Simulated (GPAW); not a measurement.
# GeAs (P-1): changed settings of a GW run in GPAW

A base run on GeAs (P-1), then changed inputs.

Program: GPAW 26.7.0. Level of theory: LDA and many-body steps on it, plane waves. Results are calculated unless marked as measured.

Most raw output is cut from this account.

## Step 1: Starting point

The cell holds 12 atoms: 6 Ge and 6 As. Its edges and angles: a = 3.788 Å, b = 8.468 Å, c = 9.823 Å, α = 75.1°, β = 90.0°, γ = 77.1°.

As a file:

```xyz
12
Lattice="3.7876 0.0000 0.0000 1.8880 8.2553 0.0000 0.0044 2.5854 9.4767" Properties=species:S:1:pos:R:3 pbc="T T T"
Ge    1.8918    4.5005    1.9816
Ge    3.7882    6.3402    7.4951
Ge    1.8889    2.3683    0.7660
Ge    3.7911    8.4724    8.7107
Ge    3.7861    2.1731    3.8799
Ge    1.8939    8.6676    5.5969
As    3.7852    6.0374    1.6823
As    1.8948    4.8033    7.7944
As    3.7813    1.0694    1.6525
As    1.8988    9.7713    7.8242
As    1.8926    3.7020    4.2930
As    3.7874    7.1387    5.1837
```

The cell and positions are those that the Materials Project relaxed with its own functionals (PBE, PBE+U or r2SCAN), kept fixed.

## Step 2: Base

This step: GPAW 26.7.0; G0W0 on LDA, plane waves, PAW.

Now the one-shot GW correction: screening in the RPA, then the self-energy of the levels asked for.

The input, run.py:

```python
import json
import numpy as np
from gpaw.mpi import world
from gpaw.response.g0w0 import G0W0

gw = G0W0('full.gpw',
    filename='gw',
    kpts=[0, 3],
    bands=(25, 29),
    ecut=30,
    nbands=110,
    integrate_gamma='WS',
    ppa=True)
gw.calculate()
res = {mode: {k: v for k, v in r.items() if k != 'sigma_eskwn'}
       for mode, r in gw.all_results.items()}

if world.rank == 0:
    with open('result.json', 'w') as f:
        json.dump(res, f, default=lambda x: x.tolist())
```

Launch:

```
mpirun -n 4 gpaw python run.py
```

The job ended after 74 s (4 MPI ranks of Arm Neoverse V1, shared host; peak memory 2.4 GiB; 4.9 min of CPU time).

Numbers from this step:

```
G0W0 gap on the points computed              : 0.8760 eV
least direct G0W0 gap on the computed points : 0.8760 eV
Z at the valence top                         : 0.7905
Z at the conduction bottom                   : 0.8005
starting gap on the mesh                     : 0.4377 eV
k of the valence top                         : 0, 0.5, 0.5
k of the conduction bottom                   : 0, 0.5, 0.5
```

The gap on the mesh goes from 0.44 eV to 0.88 eV, a correction of +0.44 eV.

## Step 3: Treatment of q = 0

run.py, as its differences from that of step 2:

```diff
@@ -9,5 +9,5 @@
     bands=(25, 29),
-    ecut=30,
-    nbands=110,
-    integrate_gamma='WS',
+    ecut=40,
+    nbands=170,
+    integrate_gamma='1BZ',
     ppa=True)
```

Launch:

```
mpirun -n 4 gpaw python run.py
```

Elapsed: 6.5 min, on 4 MPI ranks; peak memory 2.4 GiB; 26 min of CPU time.

Numbers from this step:

```
G0W0 gap on the points computed              : 0.8508 eV
least direct G0W0 gap on the computed points : 0.8508 eV
Z at the valence top                         : 0.7820
Z at the conduction bottom                   : 0.7919
starting gap on the mesh                     : 0.4377 eV
k of the valence top                         : 0, 0.5, 0.5
k of the conduction bottom                   : 0, 0.5, 0.5
```

Against G0W0 in GPAW (4×2×2 mesh, 110 bands, screening to 30 eV, Godby-Needs plasmon pole), the gap moves by −0.025 eV.

## Step 4: No empty band in the sums

run.py, as its differences from that of step 3:

```diff
@@ -10,4 +10,4 @@
     ecut=40,
-    nbands=170,
-    integrate_gamma='1BZ',
+    nbands=27,
+    integrate_gamma='WS',
     ppa=True)
```

Launch:

```
mpirun -n 4 gpaw python run.py
```

Elapsed: 16 s, on 4 MPI ranks; peak memory 2.4 GiB.

The run ended normally, though the input holds a fault or crude settings.

The fault put into this input: no empty band in the sums.

## Step 5: The runs together

Times are wall times on 4 MPI ranks of Arm Neoverse V1, shared host, good to a factor of about two.

| run | mesh | bands | screening cutoff (eV) | DFT gap (eV) | gap on the mesh (eV) | direct (eV) | time |
| --- | --- | --- | --- | --- | --- | --- | --- |
| base | 4×2×2 | 110 | 30 | 0.438 | 0.876 | 0.876 | 74 s |
| treatment of q = 0 | 4×2×2 | 170 | 40 | 0.438 | 0.851 | 0.851 | 6.5 min |

## Step 6: Summary of results

* base: 0.876 eV
* treatment of q = 0: 0.851 eV
* known limits: not at the basis limit; no spin-orbit coupling; coarse k mesh

**Reading.** Treatment of q = 0: −0.025 eV against base (keys changed: ecut_chi, nbands and integrate_gamma; the shift is their joint effect). Bands and cutoff are finite, so the gap is not at the basis limit. The miss can reach some tenths of an eV and take either sign; the mesh is an error of its own. These stock PAW sets were not made for GW; the filled d or f shell of As and Ge lies in the frozen core, which bears on start and correction. In the G0W0 runs levels were corrected at 2 k points alone, so a gap called «on the mesh» is the least over those, and an edge elsewhere would be missed. The 4×2×2 mesh is coarse for this cell, which bears on the long-range parts of exchange and screening. The many-body steps are scalar-relativistic: spin-orbit coupling is not in them.

[Paths, hosts, dates, memory and timing lines, banners, echoed tables and standing remarks are left out of the program output.]

[Logs are printed without paths, hosts, clocks, repeated set-up lines and the standing remarks that a program may print on its own settings, such as how far it seeks lower states.]

[Runs of the session that timed out or met a known fault of the program may be left out.]

[Hosts, paths, dates, database ids (printed as entryN), source tags and the programs' standing remarks are cut or masked in the printed files.]
